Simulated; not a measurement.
# V_H (site 2) (−1) in a 72-atom cell of BeH2 (Ibam)

One charge state (−1) of a vacancy in BeH2 (Ibam), run in a cell of 72 host atoms with 1 H taken out.

Program: an electronic-structure code. Level of theory: plane-wave PAW DFT, PBEsol; relaxation and single points of a defect supercell at fixed charge in a uniform background. Results are calculated unless marked as measured.

### 1. Set-up

The cell holds 71 atoms: 24 Be and 47 H. Cell: a = 11.555 Å, b = 8.530 Å, c = 9.625 Å, α = 78.8°, β = 46.4°, γ = 54.8°. It derives from BeH2 (space group Ibam). Nearest the centre at fractional (0.539, 0.461, 0.280): Be23 at 1.44 Å, Be14 at 1.44 Å, H69 at 2.33 Å, H65 at 2.33 Å, H41 at 2.34 Å, H43 at 2.34 Å, H35 at 2.38 Å, H59 at 2.38 Å. The cell carries charge −1.

Known beforehand: the electronic dielectric constant, (3.63, 3.74, 3.59), and the static one, (4.37, 5.16, 5.26), from a response run on this crystal (DFPT, PBEsol) at that run's own cell.

The cell's shortest repeat is 8.0 Å.

### 2. Relaxation, PBEsol

Each atom starts 0.05 Å or so off its site in a random direction: a symmetric start keeps its symmetry, and would miss off-centre moves and Jahn–Teller distortions. Forces are taken at one point at (¼, ¼, ¼). The cell holds 1 electron more than the neutral one, with a uniform background that keeps it neutral on the whole.

qm1.relax/input.yaml reads:

```yaml
crystal:
  lattice:
    - [0.0, 8.75735955, 7.53777216]
    - [3.99332615, 0.0, 7.53777216]
    - [3.99332615, 8.75735955, 0.0]
  atoms:
    - { symbol: Be, position: [0.125, 0.625, 0.375] }
    - { symbol: Be, position: [0.375, 0.875, 0.625] }
    - { symbol: Be, position: [0.625, 0.125, 0.875] }
    - { symbol: Be, position: [0.875, 0.375, 0.125] }
    - { symbol: Be, position: [0.125, 0.625, 0.875] }
    - { symbol: Be, position: [0.375, 0.875, 0.125] }
    - { symbol: Be, position: [0.625, 0.125, 0.375] }
    - { symbol: Be, position: [0.875, 0.375, 0.625] }
    - { symbol: Be, position: [0.02468412, 0.47531588, 0.64340939] }
    - { symbol: Be, position: [0.27468412, 0.72531588, 0.89340939] }
    - { symbol: Be, position: [0.52468412, 0.97531588, 0.14340939] }
    - { symbol: Be, position: [0.77468412, 0.22531588, 0.39340939] }
    - { symbol: Be, position: [0.14340939, 0.35659061, 0.02468412] }
    - { symbol: Be, position: [0.39340939, 0.60659061, 0.27468412] }
    - { symbol: Be, position: [0.64340939, 0.85659061, 0.52468412] }
    - { symbol: Be, position: [0.89340939, 0.10659061, 0.77468412] }
    - { symbol: Be, position: [0.10659061, 0.89340939, 0.22531588] }
    - { symbol: Be, position: [0.35659061, 0.14340939, 0.47531588] }
    - { symbol: Be, position: [0.60659061, 0.39340939, 0.72531588] }
    - { symbol: Be, position: [0.85659061, 0.64340939, 0.97531588] }
    - { symbol: Be, position: [0.22531588, 0.77468412, 0.60659061] }
    - { symbol: Be, position: [0.47531588, 0.02468412, 0.85659061] }
    - { symbol: Be, position: [0.72531588, 0.27468412, 0.10659061] }
    - { symbol: Be, position: [0.97531588, 0.52468412, 0.35659061] }
    - { symbol: H, position: [0.16190418, 0.99209117, 0.24854513] }
    - { symbol: H, position: [0.41190418, 0.24209117, 0.49854513] }
    - { symbol: H, position: [0.66190418, 0.49209117, 0.74854513] }
    - { symbol: H, position: [0.91190418, 0.74209117, 0.99854513] }
    - { symbol: H, position: [0.00790883, 0.83809582, 0.40254049] }
    - { symbol: H, position: [0.25790883, 0.08809582, 0.65254049] }
    - { symbol: H, position: [0.50790883, 0.33809582, 0.90254049] }
    - { symbol: H, position: [0.75790883, 0.58809582, 0.15254049] }
    - { symbol: H, position: [0.24854513, 0.59745951, 0.66190418] }
    - { symbol: H, position: [0.49854513, 0.84745951, 0.91190418] }
    - { symbol: H, position: [0.74854513, 0.09745951, 0.16190418] }
    - { symbol: H, position: [0.99854513, 0.34745951, 0.41190418] }
    - { symbol: H, position: [0.09745951, 0.74854513, 0.99209117] }
    - { symbol: H, position: [0.34745951, 0.99854513, 0.24209117] }
    - { symbol: H, position: [0.59745951, 0.24854513, 0.49209117] }
    - { symbol: H, position: [0.84745951, 0.49854513, 0.74209117] }
    - { symbol: H, position: [0.21958051, 0.78041949, 0.46069034] }
    - { symbol: H, position: [0.46958051, 0.03041949, 0.71069034] }
    - { symbol: H, position: [0.71958051, 0.28041949, 0.96069034] }
    - { symbol: H, position: [0.96958051, 0.53041949, 0.21069034] }
    - { symbol: H, position: [0.21069034, 0.28930966, 0.46958051] }
    - { symbol: H, position: [0.46069034, 0.53930966, 0.71958051] }
    - { symbol: H, position: [0.71069034, 0.78930966, 0.96958051] }
    - { symbol: H, position: [0.96069034, 0.03930966, 0.21958051] }
    - { symbol: H, position: [0.03041949, 0.46958051, 0.78930966] }
    - { symbol: H, position: [0.28041949, 0.71958051, 0.03930966] }
    - { symbol: H, position: [0.53041949, 0.96958051, 0.28930966] }
    - { symbol: H, position: [0.78041949, 0.21958051, 0.53930966] }
    - { symbol: H, position: [0.03930966, 0.96069034, 0.78041949] }
    - { symbol: H, position: [0.28930966, 0.21069034, 0.03041949] }
    - { symbol: H, position: [0.78930966, 0.71069034, 0.53041949] }
    - { symbol: H, position: [0.15254049, 0.50145487, 0.25790883] }
    - { symbol: H, position: [0.40254049, 0.75145487, 0.50790883] }
    - { symbol: H, position: [0.65254049, 0.00145487, 0.75790883] }
    - { symbol: H, position: [0.90254049, 0.25145487, 0.00790883] }
    - { symbol: H, position: [0.00145487, 0.65254049, 0.58809582] }
    - { symbol: H, position: [0.25145487, 0.90254049, 0.83809582] }
    - { symbol: H, position: [0.50145487, 0.15254049, 0.08809582] }
    - { symbol: H, position: [0.75145487, 0.40254049, 0.33809582] }
    - { symbol: H, position: [0.24209117, 0.41190418, 0.84745951] }
    - { symbol: H, position: [0.49209117, 0.66190418, 0.09745951] }
    - { symbol: H, position: [0.74209117, 0.91190418, 0.34745951] }
    - { symbol: H, position: [0.99209117, 0.16190418, 0.59745951] }
    - { symbol: H, position: [0.08809582, 0.25790883, 0.00145487] }
    - { symbol: H, position: [0.33809582, 0.50790883, 0.25145487] }
    - { symbol: H, position: [0.58809582, 0.75790883, 0.50145487] }
    - { symbol: H, position: [0.83809582, 0.00790883, 0.75145487] }
  host:
    repeats: [1, 1, 1]
    atoms:
      - { symbol: Be, position: [0.125, 0.625, 0.375] }
      - { symbol: Be, position: [0.375, 0.875, 0.625] }
      # ... 70 more atoms of the perfect host
total_charge: -1
basis:
  ecutwfc: 420
  xc_grid: 2
hamiltonian:
  xc: pbesol
kpoints:
  mp_grid: { grid: [1, 1, 1], shift: [0.25, 0.25, 0.25] }
scf:
  occupations: { method: fixed }
  max_iter: 100
output:
  forces: true
  charged_corrections:
    epsilon: [3.63, 3.74, 3.59]
    static_epsilon: [4.37, 5.16, 5.26]
    defect_position: [0.53931, 0.46069, 0.280419]
relax:
  f_tol: 0.02
  max_steps: 80
  random_displacement: { amplitude: 0.05, seed: 4774 }
checkpoint:
  write: "../qm1.relax.run"
  compress: false
  write_wavefunctions: true
  write_every: 100000
```

Started as:

```
$ dft run input.yaml --threads 4 --pin off --max-ram 7536MiB --backend cpu --events-out ev --progress --plain --runs-dir out
```

Numbers of over 12 decimals in the logs are rounded to 6 here.

What it wrote:

```text
[... repeated set-up lines and file paths are left out, and long positions are rounded to six places ...]
Engine: dft, aarch64-unknown-linux-gnu
Pseudopotentials: kind: paw
Pseudopotential: Be, paw, valence charge 2, recommended cutoff 420 eV (normal), Be.paw
Pseudopotential: H, paw, valence charge 1, recommended cutoff 420 eV (normal), H.paw
Functional definition: PBEsol
  exchange = pbesol_x
  correlation = pbesol_c
Crystal: 71 atoms, lattice volume = 527.207 Å³
Basis set: ecut = 420 eV, 10305 PW (Γ), exchange–correlation on 160×120×144 points (8 copies of the dense FFT grid, shifted against one another)
Bands: 119, of which v1, the nominal top of the filled ones, is band 48 counted from 1 (47 counted from 0)
Symmetry: 1 space group operations
k-points: 1
Non-local potential: Be, projectors of the file, l = 0: 2, l = 1: 2, l = 2: 1
Non-local potential: H, projectors of the file, l = 0: 2, l = 1: 1
PAW form: soft (Blöchl's): semilocal exchange-correlation on the pseudo side does not see the compensation charge
PAW frozen core: Be, regenerated for the run's functional, and the local potential with it (the file was generated under x = pbe(κ = 0.804, μ = 0.219515), c = pbe(β = 0.066725))
PAW one-centre angular grid: Be, 110 points (default); XC on 64 Gauss nodes
PAW one-centre angular grid: H, 110 points (default); XC on 64 Gauss nodes
Initial density: superposition of atomic densities (neutral atoms scaled as one to the charged cell's electrons: chi_scale 0, normalization atom), corrected by the library's trained network
Initial wavefunctions: pseudopotential atomic-orbital guess
Functional: x = pbesol(κ = 0.804, μ = 0.123457), c = pbesol(β = 0.046)
SCF iter   1: F=—  HF=-2902.937159 eV  |F-HF|=—  |Δ(HF+E_count)|=         —  Δρ=1.69e-2  dr2=3.93e0  ethr=1.77e-3  ⟨swp⟩=6.0  Hψ=500  notcnv=0  defer=66
preconditioner: auto → Resta (q_TF=auto, 2.054 Å⁻¹)  ε∞=2.7  [insulator: Δε(μ)=3.552 eV  Ē_g=12.041 eV  n_scr=78 (ndim 8)  ℏωp=15.8 eV  f_vac=0.000  ε∞_Penn≈2.7]
SCF iter   2: F=—  HF=-2901.857706 eV  |F-HF|=—  |Δ(HF+E_count)|=    1.08e0  Δρ=7.77e-3  dr2=6.08e-1  ethr=1.77e-3  ⟨swp⟩=2.0  Hψ=133  notcnv=0  defer=66
SCF iter   3: F=—  HF=-2901.668400 eV  |F-HF|=—  |Δ(HF+E_count)|=   1.89e-1  Δρ=1.75e-3  dr2=2.02e-2  ethr=6.34e-4  ⟨swp⟩=2.0  Hψ=130  notcnv=0  defer=69
SCF iter   4: F=—  HF=-2901.668335 eV  |F-HF|=—  |Δ(HF+E_count)|=   6.53e-5  Δρ=2.85e-4  dr2=6.29e-4  ethr=2.10e-5  ⟨swp⟩=3.0  Hψ=177  notcnv=0  defer=69
SCF iter   5: F=—  HF=-2901.668641 eV  |F-HF|=—  |Δ(HF+E_count)|=   3.07e-4  Δρ=6.13e-5  dr2=3.72e-5  ethr=6.55e-7  ⟨swp⟩=2.0  Hψ=86  notcnv=0  defer=69
SCF iter   6: F=-2901.668648 eV  HF=-2901.668648 eV  |F-HF|=4.34e-7  |Δ(HF+E_count)|=   6.59e-6  Δρ=1.12e-5  dr2=9.90e-7  ethr=1.04e-8  ⟨swp⟩=4.0  Hψ=224  notcnv=0
SCF 1 converged in 6 iterations: F = -2901.668648 eV  dr2 = 9.90e-7
  greatest PAW one-centre occupation: 0.390 electrons in one spin orbital (limit 2), on the Be atom at site 19 (counted from 0), in its partial waves of l = 0
relax step   1: F+E_penalty+E_count = -2901.66864840 eV  Δ(F+E_penalty+E_count) = +0.000e0 eV  max|allowed force component| = 1.097e0 eV/Å  Δτ_max = 0.0000 Å  (6 SCF iters, dr2 threshold 1.00e-5 eV, accepted)
[... the SCF cycles and remarks between the steps are left out from here to the last step ...]
relax step   2: F+E_penalty+E_count = -2902.51125447 eV  Δ(F+E_penalty+E_count) = -8.426e-1 eV  max|allowed force component| = 4.561e-1 eV/Å  Δτ_max = 0.1974 Å  (5 SCF iters, dr2 threshold 7.51e-5 eV, accepted)
relax step   3: F+E_penalty+E_count = -2902.69203088 eV  Δ(F+E_penalty+E_count) = -1.808e-1 eV  max|allowed force component| = 1.580e-1 eV/Å  Δτ_max = 0.0751 Å  (5 SCF iters, dr2 threshold 1.30e-5 eV, accepted)
relax step   4: F+E_penalty+E_count = -2902.67165342 eV  Δ(F+E_penalty+E_count) = +2.038e-2 eV  max|allowed force component| = 2.410e-1 eV/Å  Δτ_max = 0.0957 Å  (5 SCF iters, dr2 threshold 2.99e-6 eV, rejected (line search))
relax step   5: F+E_penalty+E_count = -2902.70480824 eV  Δ(F+E_penalty+E_count) = -1.278e-2 eV  max|allowed force component| = 2.948e-2 eV/Å  Δτ_max = 0.0478 Å  (6 SCF iters, accepted)
relax step   6: F+E_penalty+E_count = -2902.70487532 eV  Δ(F+E_penalty+E_count) = -6.708e-5 eV  max|allowed force component| = 2.103e-2 eV/Å  Δτ_max = 0.0328 Å  (5 SCF iters, accepted)
SCF iter   1: F=—  HF=-2902.708186 eV  |F-HF|=—  |Δ(HF+E_count)|=         —  Δρ=1.45e-3  dr2=6.70e-3  ethr=7.17e-5  ⟨swp⟩=5.0  Hψ=218  notcnv=0  defer=69
SCF iter   2: F=—  HF=-2902.706935 eV  |F-HF|=—  |Δ(HF+E_count)|=   1.25e-3  Δρ=7.56e-4  dr2=1.83e-3  ethr=6.98e-6  ⟨swp⟩=1.0  Hψ=127  notcnv=0  defer=66
SCF iter   3: F=—  HF=-2902.706467 eV  |F-HF|=—  |Δ(HF+E_count)|=   4.67e-4  Δρ=2.12e-5  dr2=1.89e-6  ethr=1.91e-6  ⟨swp⟩=2.0  Hψ=101  notcnv=0  defer=66
SCF iter   4: F=—  HF=-2902.706524 eV  |F-HF|=—  |Δ(HF+E_count)|=   5.70e-5  Δρ=7.09e-6  dr2=1.88e-7  ethr=1.04e-10  ⟨swp⟩=4.0  Hψ=264  notcnv=0
SCF iter   5: F=-2902.706525 eV  HF=-2902.706525 eV  |F-HF|=2.26e-10  |Δ(HF+E_count)|=   1.44e-7  Δρ=9.71e-7  dr2=7.52e-9  ethr=1.04e-10  ⟨swp⟩=4.0  Hψ=220  notcnv=0
SCF 7 converged in 5 iterations: F = -2902.706525 eV  dr2 = 7.52e-9
relax step   7: F+E_penalty+E_count = -2902.70652459 eV  Δ(F+E_penalty+E_count) = -1.649e-3 eV  max|allowed force component| = 6.335e-3 eV/Å  Δτ_max = 0.0194 Å  (5 SCF iters, accepted)
NSCF: frozen V_eff on 1 k-points
the band table was solved once a step of the walk had ended and its energy, with any forces and stress, was formed, with the checks that follow a solve (795 applications of the Hamiltonian). They found nothing against the state; [...]
SCF converged after 5 iterations
Free energy (F): -2902.706525 eV
Harris-Foulkes:  -2902.706525 eV  (|F-HF|=2.26e-10)
Internal energy: -2902.706525 eV  (E = F + TS)
E sigma→0 (E₀):  -2902.706525 eV
Fermi energy:    1.866157 eV
--- Per-component energies (eV) ---
  E_band       = -329.850300
  E_kinetic    = 1129.251252
  E_local      = -1003.893069  (includes V_loc(G=0)·N_el)
  E_nonlocal   = 184.349837
  E_hartree    = 228.675644
  E_xc         = -880.663244
  E_vxc        = -1032.951106  (∫ρ·V_xc dr)
  E_paw        = -1398.092543  (= ΣΔE_a)
  E_vpaw       = -63.897797  (= ΣTr[D̂ρ^β])
  E_aug_tail   = -0.060710  (compensation charges beyond the density's cutoff)
  E_ewald      = -1162.502444
  E_core_change = 0.228752  (= ΣΔE_core)
  E_smearing   = -0.000000  (= −TS)
  E_closure    = 0.000000  (closes the sum)
  E_deformation_potential = -9.030537  (in the stress; not in F)
  Σ components = -2902.706525   (vs F -2902.706525, Δ=0.00e0)
--- Forces (eV/Å), atoms counted from 1 ---
  atom   1  Be    -0.00029710     0.00163788     0.00048630
  atom   2  Be     0.00041398    -0.00390323     0.00113871
  [... 11 atoms left out ...]
  atom  14  Be    -0.00184317    -0.00338850    -0.00300767
  [... 8 atoms left out ...]
  atom  23  Be    -0.00027864    -0.00558600    -0.00013326
  [... 9 atoms left out ...]
  atom  33  H     -0.00310806     0.00282328    -0.00122244
  [... 1 atom left out ...]
  atom  35  H     -0.00224429     0.00099764     0.00033080
  [... 5 atoms left out ...]
  atom  41  H     -0.00289637     0.00003875    -0.00049873
  [... 1 atom left out ...]
  atom  43  H     -0.00012180    -0.00195670     0.00087376
  [... 13 atoms left out ...]
  atom  57  H      0.00028730     0.00238040     0.00184239
  [... 1 atom left out ...]
  atom  59  H     -0.00130247     0.00050579    -0.00111599
  [... 5 atoms left out ...]
  atom  65  H     -0.00173247    -0.00209912    -0.00117160
  [... 3 atoms left out ...]
  atom  69  H      0.00191217     0.00089682     0.00307048
  [... 2 atoms left out ...]
  max |Σ_I F_I| component: 8.21e-6 eV/Å
--- Charged-cell corrections in eV (Makov–Payne, q = -1.000 e, ε = [4.370, 5.160, 5.260]) ---
  F (periodic)     = -2902.706525  (uncorrected; the corrections below are reported, never added to it)
  E_corr1          = +0.519439  (monopole, q²α_M/2ε̄L, of the cell on which ε is isotropic)
  F Makov-Payne    = -2902.187085  (F + E_corr1; no measured alignment; for a localised charge, not one spread in a band: unchecked)
  no potential alignment in this run, which stands beside a crystal: run the host's input off dft write-host-input, and read the two finished runs by dft place-levels (neither reads a slab, a wire or a sheet, whose cell leaves a vacuum)
--- Band table (eV) ---
  k-point 0: bands = ["-8.0127", "-6.9400", "-6.7838", "-6.6082", [... 111 left out ...] "12.2054", "12.3446", "12.3803", "12.5032"]
--- Relaxed structure (7 steps of the walk, 6 accepted, 0 SCFs on fresh bases) ---
  F+E_penalty+E_count = -2902.70652459 eV   max|allowed force component| = 6.335e-3 eV/Å
  atoms:
    - { symbol: Be, position: [0.129063, 0.629111, 0.371438] }
    - { symbol: Be, position: [0.375433, 0.872090, 0.621871] }
    [... 11 atoms left out ...]
    - { symbol: Be, position: [0.413604, 0.584167, 0.269420] }
    [... 8 atoms left out ...]
    - { symbol: Be, position: [0.707174, 0.291070, 0.120176] }
    [... 9 atoms left out ...]
    - { symbol: H, position: [0.262470, 0.581648, 0.658508] }
    [... 1 atom left out ...]
    - { symbol: H, position: [0.753723, 0.099453, 0.158548] }
    [... 5 atoms left out ...]
    - { symbol: H, position: [0.229573, 0.765882, 0.450645] }
    [... 1 atom left out ...]
    - { symbol: H, position: [0.723405, 0.272157, 0.959512] }
    [... 13 atoms left out ...]
    - { symbol: H, position: [0.416375, 0.738010, 0.499885] }
    [... 1 atom left out ...]
    - { symbol: H, position: [0.898398, 0.247538, 0.010004] }
    [... 5 atoms left out ...]
    - { symbol: H, position: [0.495610, 0.656627, 0.098891] }
    [... 3 atoms left out ...]
    - { symbol: H, position: [0.342305, 0.504510, 0.247721] }
    [... 2 atoms left out ...]
```

It took 18 s on 4 threads of Arm Neoverse V1, shared host; peak memory 0.74 GiB.

Relaxation path:

```
step  energy less that of the first step (eV)  largest force component (eV/Å)
   1                                   0.0000                          1.0965
   2                                  -0.8426                          0.4561
   3                                  -1.0234                          0.1580
   4                                  -1.0030                          0.2410
   5                                  -1.0362                          0.0295
   6                                  -1.0362                          0.0210
   7                                  -1.0379                          0.0063
```

Relaxation step 4 was tried and not accepted.

The atoms that moved most (Å, from the sites as typed, ahead of the random displacement):

| atom | dx | dy | dz | length |
| --- | --- | --- | --- | --- |
| Be21 | -0.178 | 0.026 | -0.017 | 0.181 |
| Be14 | -0.110 | 0.130 | -0.018 | 0.171 |
| H53 | -0.153 | 0.013 | -0.034 | 0.157 |
| Be4 | 0.064 | -0.119 | -0.070 | 0.152 |
| Be7 | 0.072 | -0.086 | 0.069 | 0.132 |
| Be23 | 0.120 | -0.041 | -0.015 | 0.128 |
| H33 | -0.076 | 0.091 | -0.016 | 0.120 |
| H30 | -0.051 | -0.081 | -0.052 | 0.109 |

The largest force component ends at 0.0063 eV/Å, within the tolerance of 0.02 eV/Å. The energy fell by 1.04 eV, counted from the randomly displaced start.

Neighbours of the ideal centre at the end:

```
atom  distance (Å)
Be14         1.279
Be23         1.319
 H41         2.258
 H65         2.283
 H69         2.320
 H59         2.354
 H43         2.361
 H35         2.367
Be21         2.381
```

[end of part 1 of 2]

[Logs are printed without paths, hosts, clocks, repeated set-up lines and the standing remarks that a program may print on its own settings, such as how far it seeks lower states.]

[Hosts, paths, dates, database ids (printed as entryN), source tags and the programs' standing remarks are cut or masked in the printed files.]

[A defect's name tells the site on which it was built; relaxed atoms can leave that site.]

[For some hosts the program warned that the k-mesh of the response run may be too coarse for force constants and the static dielectric constant; such warnings are not shown here.]
